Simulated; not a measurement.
Entries from a set of simulations; values are calculated unless marked as measured.

## Glassy 61P2O5-39K2O (mol %) (152 atoms): repeated cells from small to large

The cell holds 152 atoms: 34 P, 22 K and 96 O. Cell: a = 13.523 Å, b = 13.523 Å, c = 13.523 Å, α = 90.0°, β = 90.0°, γ = 90.0°. 152 atoms (34 P, 22 K, 96 O) placed at random at 2.47 g/cm^3, melted at 4000 K for 10 ps at fixed volume with the Morse and Coulomb pair potential with partial charges (Pedone, Malavasi, Menziani, Cormack and Segre, J. Phys. Chem. B 110, 11780 (2006)). Quenched from 4000 K to 300 K at 500 K/ps and fixed volume, held 10 ps at zero pressure.

| Quantity | Value |
| --- | --- |
| method | Kohn-Sham DFT, PBEsol, PAW (set soft_2), plane waves (and 2 further levels or steps) |
| program | unnamed code |
| settings of one run | cutoff 420 eV, 2×2×2 k-mesh, fixed occupations, threads 5, outputs asked (dos, eigenvalues, forces, populations, stress), repeats 1×1×1, PAW set soft 2 |
| cost | 5 runs, 1.7 min in all on 1 × NVIDIA H100 80GB HBM3 with 5 threads of AMD EPYC 7R13 (Zen 3), shared host (the runs of this entry) |
| notes | In some support-function runs the search for missed states was left out or partial. Between filled and empty levels lie 1.69 eV (on the run’s k-points); a semilocal functional tends to put such gaps too low. In a disordered cell it changes from sample to sample, and tail or defect levels can set it. The pressure of 1.8 GPa is that of one thermal frame, in which the classical model’s bond lengths enter as well as the volume, without the kinetic term. |
| free energy per atom | -739.5669 eV/atom |
| pressure | 1.824 GPa |
| r.m.s. force component | 1.489 eV/Å |
| spacing of highest filled and lowest empty level | 1.688 eV |
| wall time of the 5 DFT runs | 1.7 min |

With support functions, the time grows as the 0.7 power of the atom count between the two largest sizes, 152 and 1216 atoms (15 and 19 SCF cycles). The smaller run is short enough for fixed overheads to flatten this slope. At 1216 atoms truncation (run in mixed precision) changes the energy by +0.0007 meV/atom and takes 1.2 times the time of the full density matrix.

[Hosts, paths, dates, database ids (printed as entryN), source tags and the programs' standing remarks are cut or masked in the printed files.]
